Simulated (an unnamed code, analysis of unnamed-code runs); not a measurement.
## Preparing Li3VO4 (Pmn2_1) as a host crystal

Aim: the runs on the perfect crystal Li3VO4 (Pmn2_1) that a defect calculation needs first.

Method: plane-wave PAW DFT, LDA; relaxation of the host's cell and atoms, in the first sound run; inputs show where later runs differ, in the unnamed code.

Most raw output is cut from this account.

### 1. The starting structure

The structure is orthorhombic, space group Pmn2_1 (No. 31). The conventional cell has a = 6.281 Å, b = 5.415 Å, c = 4.915 Å, α = 90.00°, β = 90.00°, γ = 90.00°. Li has 4 O at 1.94 to 1.97 Å nearest. Nearest to Li lie 4 O at 1.96 to 1.98 Å. Nearest to V lie 4 O at 1.72 to 1.73 Å. Nearest to O lie 1 V at 1.73 Å and 3 Li at 1.95 to 1.97 Å. O has 1 V at 1.72 Å and 3 Li at 1.94 to 1.96 Å nearest. O has 1 V at 1.72 Å and 3 Li at 1.95 to 1.98 Å nearest. Farther neighbours and most contacts between anions are not listed.

### 2. Host cell relaxation

Lattice and positions are set free, within the symmetry that the program keeps.

cell/input.yaml reads:

```yaml
crystal:
  lattice:
    - [6.2807193, 0.0, 0.0]
    - [0.0, 5.4150442, 0.0]
    - [0.0, 0.0, 4.9145493]
  atoms:
    - { symbol: Li, position: [0.24705874, 0.66752214, 0.00990772] }
    - { symbol: Li, position: [0.25294126, 0.33247786, 0.50990772] }
    - { symbol: Li, position: [0.74705874, 0.33247786, 0.50990772] }
    - { symbol: Li, position: [0.75294126, 0.66752214, 0.00990772] }
    - { symbol: Li, position: [0.5, 0.16595634, 0.01162805] }
    - { symbol: Li, position: [0.0, 0.83404366, 0.51162805] }
    - { symbol: V, position: [0.0, 0.16940659, 0.00100965] }
    - { symbol: V, position: [0.5, 0.83059341, 0.50100965] }
    - { symbol: O, position: [0.22611911, 0.32017693, 0.11110106] }
    - { symbol: O, position: [0.0, 0.17236774, 0.6513642] }
    - { symbol: O, position: [0.77388089, 0.32017693, 0.11110106] }
    - { symbol: O, position: [0.27388089, 0.67982307, 0.61110106] }
    - { symbol: O, position: [0.72611911, 0.67982307, 0.61110106] }
    - { symbol: O, position: [0.5, 0.13306736, 0.60977654] }
    - { symbol: O, position: [0.0, 0.86693264, 0.10977654] }
    - { symbol: O, position: [0.5, 0.82763226, 0.1513642] }
basis:
  ecutwfc: 420
  xc_grid: 2
hamiltonian:
  xc: lda
kpoints:
  mp_grid: { grid: [5, 5, 6] }
scf:
  occupations: { method: fixed }
  max_iter: 100
relax:
  f_tol: 0.005
  max_steps: 60
  cell: {}
output:
  forces: true
  stress: true
checkpoint:
  write: "../cell.run"
  compress: false
  write_wavefunctions: false
  write_every: 100000
```

Command:

```console
$ dft run input.yaml --threads 4 --pin off --max-ram 7536MiB --backend cpu --events-out ev --progress --plain --runs-dir out
```

Wall time 30 s (4 threads of Intel Xeon Platinum 8559C (Emerald Rapids), shared host); peak memory 0.72 GiB.

Relaxation path:

```
step  energy less that of the first step (eV)  largest force component (eV/Å)  pressure (GPa)  volume (Å³)
   1                                   0.0000                          0.5693           -5.52       167.15
   2                                  -0.1113                          0.1788           -2.54       163.47
   3                                  -0.1606                          0.0266            0.17       159.30
   4                                  -0.1601                          0.0052            0.01       159.42
   5                                  -0.1602                          0.0016            0.00       159.40
   6                                  -0.1293                          0.0016           -0.33       159.40
   7                                  -0.1334                          0.0042           -0.02       158.75
  8*                                  -0.1301                          0.0044           -0.04       158.75
```

Relaxation steps marked * repeat the geometry before them on a plane-wave basis chosen anew for their cell, so energy and pressure can jump there. The log counts 2 steps on a newly chosen plane-wave basis, not all of them marked here; energy and pressure can jump at such steps.

Forces are held to the 4 operations that the run works with; a distortion that breaks them can't arise in this run.

```
conventional cell, symmetrised  before  after  change
                         a (Å)   6.281  6.188  -1.5 %
                         b (Å)   5.415  5.328  -1.6 %
                         c (Å)   4.915  4.815  -2.0 %
              volume (Å³/atom)   10.45   9.92  -5.0 %
```

The atoms that moved most (Å, as changes of fractional coordinates times the final cell):

```
atom      dx      dy      dz  length
 Li6   0.000  -0.018  -0.002   0.018
 Li5   0.000   0.018  -0.002   0.018
 O16   0.000   0.006  -0.013   0.014
 O10   0.000  -0.006  -0.013   0.014
 O14   0.000   0.012   0.001   0.012
 O15   0.000  -0.012   0.001   0.012
  O9   0.006   0.003   0.001   0.007
 O12  -0.006  -0.003   0.001   0.007
```

Numbers from this step:

- pressure: -0.03930 GPa

The relaxation ends with a largest force component of 0.0044 eV/Å and a pressure of -0.04 GPa.

### 3. Primitive cell on a dense mesh

A dense mesh gives the host's converged energy, against which the supercell's sampling is tested.

This step: plane-wave PAW DFT, LDA; single point of the host's primitive cell on a dense mesh (unnamed code).

dense/input.yaml reads:

```yaml
crystal:
  lattice:
    - [6.1884963874, 0.0, 0.0]
    - [0.0, 5.3281040998, 0.0]
    - [0.0, 0.0, 4.8145778224]
  atoms:
    - { symbol: Li, position: [0.2474250016, 0.6671768595, 0.0108647606] }
    - { symbol: Li, position: [0.2525749984, 0.3328231405, 0.5108647606] }
    - { symbol: Li, position: [0.7474250016, 0.3328231405, 0.5108647606] }
    - { symbol: Li, position: [0.7525749984, 0.6671768595, 0.0108647606] }
    - { symbol: Li, position: [0.5, 0.1693585223, 0.0112903797] }
    - { symbol: Li, position: [0.0, 0.8306414777, 0.5112903797] }
    - { symbol: V, position: [0.0, 0.1689326888, 0.0014975619] }
    - { symbol: V, position: [0.5, 0.8310673112, 0.5014975619] }
    - { symbol: O, position: [0.2270664972, 0.3207498863, 0.1112662774] }
    - { symbol: O, position: [0.0, 0.1712201206, 0.6487197532] }
    - { symbol: O, position: [0.7729335028, 0.3207498863, 0.1112662774] }
    - { symbol: O, position: [0.2729335028, 0.6792501137, 0.6112662774] }
    - { symbol: O, position: [0.7270664972, 0.6792501137, 0.6112662774] }
    - { symbol: O, position: [0.5, 0.1352885852, 0.6100262291] }
    - { symbol: O, position: [0.0, 0.8647114148, 0.1100262291] }
    - { symbol: O, position: [0.5, 0.8287798794, 0.1487197532] }
basis:
  ecutwfc: 420
  xc_grid: 2
hamiltonian:
  xc: lda
kpoints:
  mp_grid: { grid: [5, 5, 6] }
scf:
  occupations: { method: fermi_dirac, width: 0.01 }
  max_iter: 80
```

Elapsed: 3.8 s, on 4 threads; peak memory 0.66 GiB; 15 s of CPU time.

### 4. Self-consistent run

This step: plane-wave PAW DFT, LDA; single point of the defect-free supercell, a test of its k-points (unnamed code).

System of this step: Li3VO4 (Pmn2_1). It takes space group Pmn2_1 (No. 31, orthorhombic). Conventional cell: a = 6.188 Å, b = 5.328 Å, c = 4.815 Å, α = 90.00°, β = 90.00°, γ = 90.00°. Nearest to Li lie 4 O at 1.90 to 1.93 Å. Nearest to Li lie 4 O at 1.93 to 1.94 Å. V has 4 O at 1.70 to 1.71 Å nearest. Nearest to O lie 1 V at 1.71 Å and 3 Li at 1.91 to 1.93 Å. Nearest to O lie 1 V at 1.70 Å and 3 Li at 1.90 to 1.93 Å. Nearest to O lie 1 V at 1.70 Å and 3 Li at 1.92 to 1.94 Å. Farther neighbours and most contacts between anions are not listed.

pristine.sampling/input.yaml reads:

```yaml
crystal:
  lattice:
    - [0.0, 5.3281040998, 4.8145778224]
    - [6.1884963874, 0.0, 4.8145778224]
    - [6.1884963874, 5.3281040998, 0.0]
  atoms:
    - { symbol: Li, position: [0.2153083093, 0.7955564513, 0.4518685502] }
    - { symbol: Li, position: [0.7153083093, 0.2955564513, 0.9518685502] }
    - { symbol: Li, position: [0.2955564513, 0.2153083093, 0.0372666891] }
    - { symbol: Li, position: [0.7955564513, 0.7153083093, 0.5372666891] }
    - { symbol: Li, position: [0.0481314498, 0.4627333109, 0.2846916907] }
    - { symbol: Li, position: [0.5481314498, 0.9627333109, 0.7846916907] }
    - { symbol: Li, position: [0.4627333109, 0.5481314498, 0.2044435487] }
    - { symbol: Li, position: [0.9627333109, 0.0481314498, 0.7044435487] }
[... 20 atom lines left out ...]
    - { symbol: O, position: [0.487368822, 0.6226574072, 0.3773425928] }
    - { symbol: O, position: [0.987368822, 0.1226574072, 0.8773425928] }
    - { symbol: O, position: [0.2387498163, 0.9099699369, 0.5900300631] }
    - { symbol: O, position: [0.7387498163, 0.4099699369, 0.0900300631] }
basis:
  ecutwfc: 420
  xc_grid: 2
hamiltonian:
  xc: lda
kpoints:
  mp_grid: { grid: [1, 1, 1] }
scf:
  occupations: { method: fermi_dirac, width: 0.01 }
  max_iter: 80
```

Run time: 0.62 s. Hardware: 4 threads; peak memory 0.48 GiB.

Numbers from this step:

- energy over dense mesh: 0.008291 eV/atom

### 5. Defect free supercell relaxed from its symmetric sites

This cell, the one that will hold the defects, is built from the relaxed host. Its coarser k-points can move the atoms a little, so it is relaxed from the symmetric sites, as the reference for the test of stability.

This step: plane-wave PAW DFT, LDA; relaxation of the defect-free supercell from its symmetric sites (unnamed code).

pristine.symmetric/input.yaml, as its differences from pristine.sampling/input.yaml of step 4:

```diff
@@ -48 +48,12 @@
   max_iter: 80
+output:
+  forces: true
+relax:
+  f_tol: 0.01
+  max_steps: 60
+  escape_saddle: false
+checkpoint:
+  write: "../pristine.symmetric.run"
+  compress: false
+  write_wavefunctions: false
+  write_every: 100000
```

The job ended after 2 s (4 threads; peak memory 0.51 GiB).

Relaxation path:

```
step  energy less that of the first step (eV)  largest force component (eV/Å)
   1                                   0.0000                          0.0983
   2                                  -0.0056                          0.0539
   3                                  -0.0086                          0.0106
   4                                  -0.0087                          0.0048
```

The run keeps the 8 symmetry operations that it works with, so distortions that break them were not tested.

The atoms that moved most (Å):

```
atom     dx      dy     dz  length
 O30  0.000   0.019  0.017   0.025
 O27  0.000  -0.019  0.017   0.025
 O29  0.000   0.019  0.017   0.025
 O28  0.000  -0.019  0.017   0.025
 O20  0.000  -0.014  0.000   0.014
 O19  0.000  -0.014  0.000   0.014
 O31  0.000   0.014  0.000   0.014
 O32  0.000   0.014  0.000   0.014
```

The relaxed structure:

```xyz
32
Lattice="0.0000 5.3281 4.8146 6.1885 0.0000 4.8146 6.1885 5.3281 0.0000" Properties=species:S:1:pos:R:3 pbc="T T T"
Li    7.7177    3.5676    4.8664
Li    7.7177    8.8957    4.8664
Li    1.5651    1.7605    2.4591
Li    7.7536    7.0886    7.2736
Li    4.6234    1.7605    2.4591
Li   10.8119    7.0886    7.2736
Li    4.6593    3.5676    4.8664
Li    4.6593    8.8957    4.8664
Li    9.2827    6.2418    4.8632
Li    3.0942    6.2418    4.8632
Li    6.1885    4.4144    2.4560
Li    6.1885    4.4144    7.2705
V     6.1885    0.9111    4.8212
V     6.1885    6.2392    4.8212
V     3.0942    4.4170    2.4139
V     9.2827    9.7451    7.2285
O     1.4052    1.7206    0.5312
O     7.5937    7.0488    5.3457
O     6.1885    6.2261    3.1231
O     6.1885    6.2261    7.9377
O    10.9717    7.0488    5.3457
O     4.7832    7.0488    5.3457
O     7.8775    3.6075    2.9384
O     1.6890    3.6075    2.9384
O     4.4995    3.6075    2.9384
O    10.6880    8.9356    7.7530
O     3.0942    0.7022    2.9537
O     9.2827    6.0303    7.7682
O     6.1885    4.6259    5.3610
O     6.1885    9.9540    5.3610
O     9.2827    4.4301    5.5304
O     3.0942    4.4301    5.5304
```

The relaxation ends 0.3 meV an atom lower, with a largest force component of 0.0048 eV/Å.

### 6. Defect free supercell relaxed from displaced atoms

This step: plane-wave PAW DFT, LDA; relaxation of the defect-free supercell from random displacements, a test of the host's stability (unnamed code).

pristine.rattled/input.yaml, as its differences from pristine.symmetric/input.yaml of step 5:

```diff
@@ -52,6 +52,6 @@
   f_tol: 0.01
-  max_steps: 60
-  escape_saddle: false
+  max_steps: 120
+  random_displacement: { amplitude: 0.08, seed: 57 }
 checkpoint:
-  write: "../pristine.symmetric.run"
+  write: "../pristine.rattled.run"
   compress: false
```

The job ended after 2.9 s (4 threads; peak memory 0.51 GiB).

The steps of the relaxation:

```
step  energy less that of the first step (eV)  largest force component (eV/Å)
   1                                   0.0000                          6.4572
   2                                  -1.4536                          2.9812
   3                                  -2.0240                          0.1248
   4                                  -2.0338                          0.0224
   5                                  -2.0340                          0.0011
```

The atoms that moved most (Å, from the sites as typed, ahead of the random displacement, the mean shift of all atoms taken out):

```
atom     dx      dy     dz  length
 O28  0.000  -0.018  0.017   0.025
 O30  0.000   0.018  0.017   0.025
 O29  0.000   0.018  0.017   0.025
 O27  0.000  -0.018  0.017   0.025
 O31  0.000   0.015  0.000   0.015
 O19  0.000  -0.015  0.000   0.015
 O20  0.000  -0.015  0.000   0.015
 O32  0.000   0.014  0.000   0.014
```

The relaxed structure:

```xyz
32
Lattice="0.0000 5.3281 4.8146 6.1885 0.0000 4.8146 6.1885 5.3281 0.0000" Properties=species:S:1:pos:R:3 pbc="T T T"
Li    7.7234    3.5694    4.8766
Li    7.7233    8.8976    4.8762
Li    1.5708    1.7624    2.4692
Li    7.7593    7.0905    7.2834
Li    4.6294    1.7624    2.4689
Li   10.8177    7.0904    7.2835
Li    4.6648    3.5695    4.8763
Li    4.6649    8.8976    4.8764
Li    9.2885    6.2442    4.8734
Li    3.0999    6.2442    4.8737
Li    6.1942    4.4158    2.4664
Li    6.1941    4.4160    7.2808
V     6.1942    0.9127    4.8314
V     6.1942    6.2409    4.8313
V     3.0999    4.4192    2.4240
V     9.2884    9.7472    7.2387
O     1.4108    1.7224    0.5416
O     7.5994    7.0506    5.3560
O     6.1941    6.2277    3.1333
O     6.1943    6.2278    7.9479
O    10.9775    7.0505    5.3560
O     4.7891    7.0505    5.3560
O     7.8833    3.6094    2.9490
O     1.6947    3.6095    2.9487
O     4.5050    3.6095    2.9488
O    10.6936    8.9375    7.7633
O     3.1001    0.7043    2.9639
O     9.2885    6.0324    7.7788
O     6.1941    4.6276    5.3713
O     6.1941    9.9557    5.3714
O     9.2884    4.4325    5.5406
O     3.0998    4.4321    5.5408
```

The relaxation ends 64 meV an atom lower than the displaced start, with a largest force component of 0.0011 eV/Å.

### 7. Summary of results

```yaml
primitive_cell_vectors_lengths: 6.188, 5.328, 4.815 Å
supercell_relaxed_in_its_symmetry_less_the_displaced_and_relaxed_one: 0.000 eV
energy_an_atom_at_the_zone_centre_alone_less_that_on_the_dense_mesh: 0.008 eV
```

In words: Step 2: First to last step the energy falls by 0.130 eV, across changes of basis; the largest move, 0.018 Å, is that of Li6 and 1 other atom alike. Step 5: From the first step to the last the energy fell by 0.009 eV, and the largest move was 0.025 Å (O30 and 3 other atoms alike). Step 6: The energy fell by 2.034 eV from the randomly displaced start; against the sites as typed, O28 ends farthest off, by 0.03 Å, once the mean shift is taken out. The displaced cell ends within 0.01 eV of the symmetric one relaxed in its symmetry, so no lower structure shows in this supercell. All at zero temperature.

[Logs are printed without paths, hosts, clocks, repeated set-up lines and the standing remarks that a program may print on its own settings, such as how far it seeks lower states.]

[Hosts, paths, dates, database ids (printed as entryN), source tags and the programs' standing remarks are cut or masked in the printed files.]

[Runs of the host that timed out are not shown.]

[For some hosts the program warned that the k-mesh of the response run may be too coarse for force constants and the static dielectric constant; such warnings are not always shown.]
